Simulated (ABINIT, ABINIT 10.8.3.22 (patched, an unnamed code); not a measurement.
# How the form of the self-energy moves the gap of GaP (F-43m)

Wanted: the gap of GaP (F-43m) under several approximations, with cost.

Calculated with ABINIT 10.8.3.22 (patched build); PBE and many-body steps on it, plane waves.

**What was measured.**

- Gap 2.25 ± 0.04 eV: optical gap from Tauc plot (fundamental, indirect); spectroscopic ellipsometry, Tauc-Lorentz fit and Tauc plot; 300 K; film (GaP layer on Si reference sample) on Si (“Assessment of GaPSb/Si tandem material association properties for photoelectrochemical cells”, 2020, arxiv:2002.02774).

**1. Starting point**

The structure is cubic, space group F-43m (No. 216). The conventional cell has a = 5.450 Å, b = 5.450 Å, c = 5.450 Å, α = 90.00°, β = 90.00°, γ = 90.00°. Ga has 4 P at 2.36 Å nearest. Nearest to P lie 4 Ga at 2.36 Å. Farther neighbours are not listed.

The cell and positions come from the Crystallography Open Database and are kept as given unless a step says otherwise.

**2. Empty states on the mesh, 4×4×4 mesh, 110 bands**

This step: ABINIT 10.8.3.22 (patched build); DFT, PBE, plane waves, norm-conserving pseudopotentials.

The sums over transitions need many empty states on a uniform mesh; this step solves for them.

run.abi

```
acell 3*1.0 Angstrom
rprim 
  0.000000000000 2.725250000000 2.725250000000
  2.725250000000 0.000000000000 2.725250000000
  2.725250000000 2.725250000000 0.000000000000
ntypat 2
znucl 31 15
natom 2
typat 1 2
xred 
  0.000000000000 0.000000000000 0.000000000000
  0.250000000000 0.250000000000 0.250000000000
pp_dirpath "pseudos"
pseudos "Ga.upf, P.upf"
ecut 36
ngkpt 4 4 4
nshiftk 1
shiftk 0 0 0
kptopt 1
chksymbreak 0
iscf -2
irdden 1
istwfk *1
nband 110
nbdbuf 10
tolwfr 1e-09
nstep 60
prtvol 0
indata_prefix "in"
outdata_prefix "out"
tmpdata_prefix "tmp"
```

Command:

```sh
> abinit run.abi > log
```

Numbers of over 12 decimals in the logs are rounded to 6 here.

What it wrote:

```text
.Version 10.8.3.22 of ABINIT. v10.8.2 released Aug 2026.

 Symmetries : space group F-4 3 m (#216); Bravais cF (face-center cubic)
[... echo of the input left out ...]
== DATASET  1 ==================================================================
-   mpi_nproc: 1, omp_nthreads: -1 (-1 if OMP is not activated)

--- !DatasetInfo
iteration_state: {dtset: 1, }
dimensions: {natom: 2, nkpt: 8, mband: 110, nsppol: 1, nspinor: 1, nspden: 1, mpw: 2832, }
cutoff_energies: {ecut:  36.0, pawecutdg:  -1.0, }
[...]
3.27669    3.30786    3.36472    3.36472    3.36472    3.40183    3.40183    3.41533
   3.41533    3.41533    3.47421    3.47421    3.47421    3.52335    3.52335    3.52335
   3.57875    3.58036    3.58043    3.58131    3.58963    3.61646
 prteigrs : prtvol=0 or 1, do not print more k-points.

== END DATASET(S) ==============================================================
================================================================================

 -outvars: echo values of variables after computation  --------
            nband         110
             nkpt           8
          spgroup         216
 [... the other variables as echoed above ...]

 Calculation completed.
```

The job ended after 65 s (1 MPI rank of Arm Neoverse V1, shared host; peak memory 0.1 GiB).

Numbers from this step:

```yaml
gap: 1.653 eV
k_of_the_valence_top: 0, 0, 0
k_of_the_conduction_bottom: 0.5, 0.5, 0
least_direct_gap: 1.817 eV
k_points_computed: 8
lowest_point_of_the_top_converged_band_above_the_valence_top: 88.9157 eV
```

On this mesh the gap is 1.653 eV.

The density comes from a self-consistent run that is not shown.

**3. Screening, 4×4×4 mesh, 46 bands, screening to 114.3 eV**

The RPA dielectric matrix is built and inverted for each q.

This step: RPA screening on PBE, plane waves, norm-conserving pseudopotentials.

Edit run.abi of step 2 so:

```diff
@@ -20,10 +20,11 @@
 chksymbreak 0
-iscf -2
-irdden 1
 istwfk *1
-nband 110
-nbdbuf 10
-tolwfr 1e-09
-nstep 60
-prtvol 0
+occopt 1
+irdwfk 1
+optdriver 3
+nband 46
+ecuteps 4.2
+inclvkb 2
+awtr 1
+symchi 1
 indata_prefix "in"
```

Command:

```sh
> abinit run.abi > log
```

What it wrote:

```text
.Version 10.8.3.22 of ABINIT. v10.8.2 released Aug 2026.

 Symmetries : space group F-4 3 m (#216); Bravais cF (face-center cubic)
[... echo of the input left out ...]
== DATASET  1 ==================================================================
-   mpi_nproc: 1, omp_nthreads: -1 (-1 if OMP is not activated)

--- !DatasetInfo
iteration_state: {dtset: 1, }
dimensions: {natom: 2, nkpt: 8, mband: 46, nsppol: 1, nspinor: 1, nspden: 1, mpw: 2832, }
cutoff_energies: {ecut:  36.0, pawecutdg:  -1.0, }
electrons: {nelect:   1.80000000E+01, charge:   0.00000000E+00, occopt:   1.00000000E+00, tsmear:   1.00000000E-02, }

 SCREENING: Calculation of the susceptibility and dielectric matrices

 Based on a program developped by R.W. Godby, V. Olevano, G. Onida, and L. Reining.
 Incorporated in ABINIT by V. Olevano, G.-M. Rignanese, and M. Torrent.
.Using double precision arithmetic ; gwpc =  8

[... cell and pseudopotentials left out ...]
--------------------------------------------------------------------------------

 ==== K-mesh for the wavefunctions ====
 Number of points in the irreducible wedge :     8
[... list of points left out ...]
 Together with 24 symmetry operations and time-reversal symmetry
 yields    64 points in the full Brillouin Zone.

 ==== Q-mesh for the screening function ====
 Number of points in the irreducible wedge :     8
[... list of points left out ...]
 Together with 24 symmetry operations and time-reversal symmetry
 yields    64 points in the full Brillouin Zone.

 setmesh: FFT mesh size selected  =    25x   25x   25
          total number of points  =        15625

 vcoul_init : cutoff-mode = AUXILIARY_FUNCTION
 q-points for optical limit:   1
     1)      0.000010    0.000020    0.000030

- screening: taking advantage of time-reversal symmetry
- Maximum band index for partially occupied states nbvw = 9
- Remaining bands to be divided among processors   nbcw = 37
- Number of bands treated by each node ~37

 Number of electrons calculated from density =   18.0000; Expected =   18.0000
 average of density, n =  0.065891
 r_s =    1.5359
 omega_plasma =   24.7610 [eV]

 calculating chi0 at frequencies [eV] :
  1    0.000000E+00    0.000000E+00
  2    0.000000E+00    2.476105E+01

--------------------------------------------------------------------------------
  q-point number  1        q = ( 0.000000, 0.000000, 0.000000) [r.l.u.]
--------------------------------------------------------------------------------
[... chi0 elements left out ...]
 For q-point:  0.000010 0.000020 0.000030
  dielectric constant =  17.9799
  dielectric constant without local fields =  19.5542

  Average fulfillment of the sum rule on Im[epsilon] for q-point    1 :     42.67  [%]
[... wings left out ...]
  q-point number  2        q = ( 0.250000, 0.000000, 0.000000) [r.l.u.]
--------------------------------------------------------------------------------
[... chi0 elements left out ...]
  Average fulfillment of the sum rule on Im[epsilon] for q-point    2 :     54.72  [%]

 [... 6 further q-points ...]
```

It took 18 s on 1 MPI rank; peak memory 0.17 GiB.

This step gave:

```
ε∞ with local fields, on this mesh, along the program's q direction : 17.98
the same without local fields                                       : 19.55
plasma frequency                                                    : 24.76 eV
plane waves in the screening matrix                                 : 113
```

Local fields lower ε∞ by 8 %. On a Γ-centred mesh this coarse the value itself is usually too large, while a short band sum pulls it down.

**4. G0W0, Godby-Needs plasmon pole**

The self-energy is evaluated for the states that the input lists, and the levels follow from it, in one-shot runs by the linearised quasiparticle equation.

This step: G0W0 on PBE, plane waves, norm-conserving pseudopotentials.

Edit run.abi of step 3 so:

```diff
@@ -23,8 +23,17 @@
 irdwfk 1
-optdriver 3
+optdriver 4
 nband 46
+gwcalctyp 0
+ecutsigx 36
+symsigma 1
+nkptgw 2
+kptgw 
+  0.0000000000 0.0000000000 0.0000000000
+  0.5000000000 0.5000000000 0.0000000000
+bdgw 
+  7 13
+  8 11
 ecuteps 4.2
-inclvkb 2
-awtr 1
-symchi 1
+irdscr 1
+ppmodel 1
 indata_prefix "in"
```

Command:

```sh
> abinit run.abi > log
```

What it wrote:

```text
.Version 10.8.3.22 of ABINIT. v10.8.2 released Aug 2026.

 Symmetries : space group F-4 3 m (#216); Bravais cF (face-center cubic)
[... echo of the input left out ...]
== DATASET  1 ==================================================================
-   mpi_nproc: 1, omp_nthreads: -1 (-1 if OMP is not activated)

--- !DatasetInfo
iteration_state: {dtset: 1, }
dimensions: {natom: 2, nkpt: 8, mband: 46, nsppol: 1, nspinor: 1, nspden: 1, mpw: 2832, }
cutoff_energies: {ecut:  36.0, pawecutdg:  -1.0, }
electrons: {nelect:   1.80000000E+01, charge:   0.00000000E+00, occopt:   1.00000000E+00, tsmear:   1.00000000E-02, }

 SIGMA: Calculation of the GW corrections

 Based on a program developped by R.W. Godby, V. Olevano, G. Onida, and L. Reining.
 Incorporated in ABINIT by V. Olevano, G.-M. Rignanese, and M. Torrent.
.Using double precision arithmetic ; gwpc =  8

[... cell and pseudopotentials left out ...]
--------------------------------------------------------------------------------

 ==== K-mesh for the wavefunctions ====
 Number of points in the irreducible wedge :     8
[... list of points left out ...]
 Together with 24 symmetry operations and time-reversal symmetry
 yields    64 points in the full Brillouin Zone.

 ==== Q-mesh for screening function ====
 Number of points in the irreducible wedge :     8
[... list of points left out ...]
 Together with 24 symmetry operations and time-reversal symmetry
 yields    64 points in the full Brillouin Zone.

 vcoul_init : cutoff-mode = AUXILIARY_FUNCTION
 q-points for optical limit:   1
     1)      0.000010    0.000020    0.000030
 setmesh: FFT mesh size selected  =    40x   40x   40
          total number of points  =        64000

 Number of electrons calculated from density =   18.0000; Expected =   18.0000
 average of density, n =  0.065891
 r_s =    1.5359
 omega_plasma =   24.7610 [eV]

 === KS Band Gaps ===
  >>>> For spin  1
   Minimum direct gap =   1.8169 [eV], located at k-point      :   0.0000  0.0000  0.0000
   Fundamental gap    =   1.6526 [eV], Top of valence bands at :   0.0000  0.0000  0.0000
                                       Bottom of conduction at :   0.5000  0.5000  0.0000
 SIGMA fundamental parameters:
 PLASMON POLE MODEL  1
 number of plane-waves for SigmaX                 2741
 number of plane-waves for SigmaC and W            113
 number of plane-waves for wavefunctions          2741
 number of bands                                    46
 number of independent spin polarizations            1
 number of spinorial components                      1
 number of k-points in IBZ                           8
 number of q-points in IBZ                           8
 number of symmetry operations                      24
 number of k-points in BZ                           64
 number of q-points in BZ                           64
 number of frequencies for dSigma/dE                 9
 frequency step for dSigma/dE [eV]                0.25
 number of omega for Sigma on real axis              0
 max omega for Sigma on real axis  [eV]           0.00
 zcut for avoiding poles [eV]                     0.10

 EPSILON^-1 parameters (SCR file):
 dimension of the eps^-1 matrix on file            113
 dimension of the eps^-1 matrix used               113
 number of plane-waves for wavefunctions          2741
 number of bands                                    46
 number of q-points in IBZ                           8
 number of frequencies                               2
 number of real frequencies                          1
 number of imag frequencies                          1

 matrix elements of self-energy operator (all in [eV])

 Perturbative Calculation

--- !SelfEnergy_ee
iteration_state: {dtset: 1, }
kpoint     : [   0.000,    0.000,    0.000, ]
spin       : 1
KS_gap     :    1.817
QP_gap     :    2.366
Delta_QP_KS:    0.549
data: !SigmaeeData |
     Band     E0 <VxcDFT>   SigX SigC(E0)      Z dSigC/dE  Sig(E)    E-E0       E
        7   4.357 -12.838 -14.651   1.597   0.783  -0.278 -13.007  -0.169   4.188
        8   4.357 -12.838 -14.651   1.597   0.783  -0.278 -13.007  -0.169   4.188
        9   4.357 -12.838 -14.651   1.597   0.783  -0.278 -13.007  -0.169   4.188
       10   6.174 -12.306  -7.906  -3.918   0.788  -0.269 -11.925   0.380   6.554
       11   8.244 -10.862  -6.778  -3.807   0.794  -0.260 -10.642   0.220   8.464
       12   8.244 -10.862  -6.778  -3.807   0.794  -0.260 -10.642   0.220   8.464
       13   8.244 -10.862  -6.778  -3.807   0.794  -0.260 -10.642   0.220   8.464

--- !SelfEnergy_ee
iteration_state: {dtset: 1, }
kpoint     : [   0.500,    0.500,    0.000, ]
spin       : 1
KS_gap     :    4.335
QP_gap     :    5.093
Delta_QP_KS:    0.758
data: !SigmaeeData |
     Band     E0 <VxcDFT>   SigX SigC(E0)      Z dSigC/dE  Sig(E)    E-E0       E
        8   1.674 -11.507 -14.675   2.436   0.772  -0.295 -12.072  -0.565   1.109
        9   1.674 -11.507 -14.675   2.436   0.772  -0.295 -12.072  -0.565   1.109
       10   6.010  -9.355  -5.501  -3.615   0.807  -0.239  -9.162   0.193   6.203
       11   6.179 -10.511  -6.390  -3.667   0.800  -0.250 -10.147   0.363   6.543

== END DATASET(S) ==============================================================
================================================================================

 -outvars: echo values of variables after computation  --------
           etotal      0.0000000000E+00
            nband          46
             nkpt           8
          spgroup         216
 [... the other variables as echoed above ...]

 Calculation completed.
```

Wall time 6.8 s (1 MPI rank); peak memory 0.18 GiB.

Numbers from this step:

```
G0W0 gap on the points computed              : 2.015 eV
starting gap on the mesh                     : 1.653 eV
k of the valence top                         : 0, 0, 0
k of the conduction bottom                   : 0.5, 0.5, 0
Z at the valence top                         : 0.783
Z at the conduction bottom                   : 0.807
least direct G0W0 gap on the computed points : 2.366 eV
```

The gap on the mesh goes from 1.65 eV to 2.02 eV, a correction of +0.36 eV.

**5. G0W0, Engel-Farid plasmon pole**

Edit run.abi of step 4 so:

```diff
@@ -37,3 +37,3 @@
 irdscr 1
-ppmodel 1
+ppmodel 4
 indata_prefix "in"
```

Command:

```sh
> abinit run.abi > log
```

What it wrote:

```text
.Version 10.8.3.22 of ABINIT. v10.8.2 released Aug 2026.

 Symmetries : space group F-4 3 m (#216); Bravais cF (face-center cubic)
[... echo of the input left out ...]
== DATASET  1 ==================================================================
-   mpi_nproc: 1, omp_nthreads: -1 (-1 if OMP is not activated)

--- !DatasetInfo
iteration_state: {dtset: 1, }
dimensions: {natom: 2, nkpt: 8, mband: 46, nsppol: 1, nspinor: 1, nspden: 1, mpw: 2832, }
cutoff_energies: {ecut:  36.0, pawecutdg:  -1.0, }
electrons: {nelect:   1.80000000E+01, charge:   0.00000000E+00, occopt:   1.00000000E+00, tsmear:   1.00000000E-02, }

 SIGMA: Calculation of the GW corrections

 Based on a program developped by R.W. Godby, V. Olevano, G. Onida, and L. Reining.
 Incorporated in ABINIT by V. Olevano, G.-M. Rignanese, and M. Torrent.
.Using double precision arithmetic ; gwpc =  8

[... cell and pseudopotentials left out ...]
--------------------------------------------------------------------------------

 ==== K-mesh for the wavefunctions ====
 Number of points in the irreducible wedge :     8
[... list of points left out ...]
 Together with 24 symmetry operations and time-reversal symmetry
 yields    64 points in the full Brillouin Zone.

 ==== Q-mesh for screening function ====
 Number of points in the irreducible wedge :     8
[... list of points left out ...]
 Together with 24 symmetry operations and time-reversal symmetry
 yields    64 points in the full Brillouin Zone.

 vcoul_init : cutoff-mode = AUXILIARY_FUNCTION
 q-points for optical limit:   1
     1)      0.000010    0.000020    0.000030
 setmesh: FFT mesh size selected  =    40x   40x   40
          total number of points  =        64000

 Number of electrons calculated from density =   18.0000; Expected =   18.0000
[...]
number of omega for Sigma on real axis              0
 max omega for Sigma on real axis  [eV]           0.00
 zcut for avoiding poles [eV]                     0.10

 EPSILON^-1 parameters (SCR file):
 dimension of the eps^-1 matrix on file            113
 dimension of the eps^-1 matrix used               113
 number of plane-waves for wavefunctions          2741
 number of bands                                    46
 number of q-points in IBZ                           8
 number of frequencies                               2
 number of real frequencies                          1
 number of imag frequencies                          1

 matrix elements of self-energy operator (all in [eV])

 Perturbative Calculation

--- !SelfEnergy_ee
iteration_state: {dtset: 1, }
kpoint     : [   0.000,    0.000,    0.000, ]
spin       : 1
KS_gap     :    1.817
QP_gap     :    2.299
Delta_QP_KS:    0.482
data: !SigmaeeData |
     Band     E0 <VxcDFT>   SigX SigC(E0)      Z dSigC/dE  Sig(E)    E-E0       E
        7   4.357 -12.838 -14.651   1.449   0.794  -0.259 -13.127  -0.289   4.068
        8   4.357 -12.838 -14.651   1.449   0.794  -0.259 -13.127  -0.289   4.068
        9   4.357 -12.838 -14.651   1.449   0.794  -0.259 -13.127  -0.289   4.068
[...]
--- !SelfEnergy_ee
iteration_state: {dtset: 1, }
kpoint     : [   0.500,    0.500,    0.000, ]
spin       : 1
KS_gap     :    4.335
QP_gap     :    5.154
Delta_QP_KS:    0.819
data: !SigmaeeData |
     Band     E0 <VxcDFT>   SigX SigC(E0)      Z dSigC/dE  Sig(E)    E-E0       E
[...]
10   6.010  -9.355  -5.501  -3.740   0.818  -0.222  -9.262   0.093   6.103
       11   6.179 -10.511  -6.390  -3.838   0.812  -0.232 -10.281   0.229   6.409

== END DATASET(S) ==============================================================
================================================================================

 -outvars: echo values of variables after computation  --------
           etotal      0.0000000000E+00
            nband          46
             nkpt           8
          spgroup         216
 [... the other variables as echoed above ...]

 Calculation completed.
```

The job ended after 4.7 s (1 MPI rank; peak memory 0.18 GiB).

This step gave:

```yaml
g0w0_gap_on_the_points_computed: 2.035 eV
starting_gap_on_the_mesh: 1.653 eV
k_of_the_valence_top: 0, 0, 0
k_of_the_conduction_bottom: 0.5, 0.5, 0
z_at_the_valence_top: 0.794
z_at_the_conduction_bottom: 0.818
least_direct_g0w0_gap_on_the_computed_points: 2.299 eV
```

Against G0W0 in ABINIT (4×4×4 mesh, 46 bands, screening to 114.3 eV, Godby-Needs plasmon pole), the gap moves by +0.020 eV.

**6. G0W0, von der Linden-Horsch plasmon pole**

Edit run.abi of step 5 so:

```diff
@@ -37,3 +37,3 @@
 irdscr 1
-ppmodel 4
+ppmodel 3
 indata_prefix "in"
```

Command:

```sh
> abinit run.abi > log
```

What it wrote:

```text
.Version 10.8.3.22 of ABINIT. v10.8.2 released Aug 2026.

 Symmetries : space group F-4 3 m (#216); Bravais cF (face-center cubic)
[... echo of the input left out ...]
== DATASET  1 ==================================================================
-   mpi_nproc: 1, omp_nthreads: -1 (-1 if OMP is not activated)

--- !DatasetInfo
iteration_state: {dtset: 1, }
dimensions: {natom: 2, nkpt: 8, mband: 46, nsppol: 1, nspinor: 1, nspden: 1, mpw: 2832, }
cutoff_energies: {ecut:  36.0, pawecutdg:  -1.0, }
[...]
Band     E0 <VxcDFT>   SigX SigC(E0)      Z dSigC/dE  Sig(E)    E-E0       E
[...]
10   6.010  -9.355  -5.501  -3.971   0.856  -0.168  -9.455  -0.101   5.909
       11   6.179 -10.511  -6.390  -4.026   0.850  -0.177 -10.430   0.080   6.260

== END DATASET(S) ==============================================================
================================================================================

 -outvars: echo values of variables after computation  --------
           etotal      0.0000000000E+00
            nband          46
             nkpt           8
          spgroup         216
 [... the other variables as echoed above ...]

 Calculation completed.
```

Elapsed: 4.6 s, on 1 MPI rank; peak memory 0.18 GiB.

Numbers from this step:

- G0W0 gap on the points computed: 1.995 eV
- starting gap on the mesh: 1.653 eV
- k of the valence top: 0, 0, 0
- k of the conduction bottom: 0.5, 0.5, 0
- least direct G0W0 gap on the computed points: 2.370 eV

Against G0W0 in ABINIT (4×4×4 mesh, 46 bands, screening to 114.3 eV, Godby-Needs plasmon pole), the gap moves by −0.020 eV.

(Continued in part 2 of 2.)

[Paths, hosts, dates, memory and timing lines, banners, echoed tables and standing remarks are left out of the program output.]

[Logs are printed without paths, hosts, clocks, repeated set-up lines and the standing remarks that a program may print on its own settings, such as how far it seeks lower states.]

[Runs of the session that timed out or met a known fault of the program may be left out.]

[Hosts, paths, dates, database ids (printed as entryN), source tags and the programs' standing remarks are cut or masked in the printed files.]

[G0W0 gaps are taken among the corrected bands and points alone; a level outside them can change the order at an edge.]

[Where the unnamed code stands beside ABINIT at settings called matched, ABINIT's density can come from a denser mesh and the files from another edition; pairs whose starting gaps differed by over 0.03 eV were left out, so agreement reads better than it is.]
